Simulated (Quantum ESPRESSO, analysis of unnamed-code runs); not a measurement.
# Calculated records

## AlClO (Pmmn):H_i (+1), modes by finite differences (Quantum ESPRESSO)

The cell holds 49 atoms: 16 Al, 16 Cl, 16 O and 1 H. Its edges and angles: a = 9.602 Å, b = 9.602 Å, c = 8.229 Å, α = 90.0°, β = 90.0°, γ = 81.5°. It derives from AlClO. Nearest the centre at fractional (0.571, 0.429, 0.566): Cl41 at 1.28 Å, H49 at 2.14 Å, Cl30 at 2.48 Å, Al25 at 2.89 Å, Cl31 at 2.90 Å, Cl44 at 2.93 Å, Cl6 at 3.62 Å, O33 at 3.70 Å. The cell carries charge +1.

- method: Quantum ESPRESSO plane-wave DFT, PBEsol, PseudoDojo 0.4.1 SR PBEsol standard potentials; relaxation of all atoms of a defect supercell at fixed charge in a uniform background (and 2 further levels or steps)
- program: Quantum ESPRESSO 7.5 and analysis of the unnamed code runs 0.2.0
- settings of one run: cutoff 1142.88 eV, 136 bands, potential files O: O.upf, H: H.upf, Al: Al.upf, Cl: Cl.upf, valence O: 6.0, H: 1.0, Al: 3.0, Cl: 7.0 e, potential kinds O: nc, H: nc, Al: nc, Cl: nc
- cost: 31 runs, 61 min in all on 4 MPI ranks of Arm Neoverse V1, shared host (the runs of this entry)
- notes: The cell carries charge +1 in a uniform background. Limits: harmonic modes at zero temperature, one cell at the zone centre, and PBEsol’s own bond lengths, which move frequencies by a few per cent; hydrogen in a bridge or a short hydrogen bond is strongly anharmonic, and modes on the outer displaced atoms depend on the cut.
- atoms displaced: 5
- highest modes: 1093, 838, 804, 692 cm⁻¹
- highest mode lies on: H49, share 0.95

The highest mode lies at 1093 cm⁻¹, with a share of 0.95 on H49. In the relaxed cell the nearest neighbours of H49 are Cl41 at 1.50 Å, Cl6 at 1.66 Å and O33 at 2.74 Å.

[Hosts, paths, dates, database ids (printed as entryN), source tags and the programs' standing remarks are cut or masked in the printed files.]
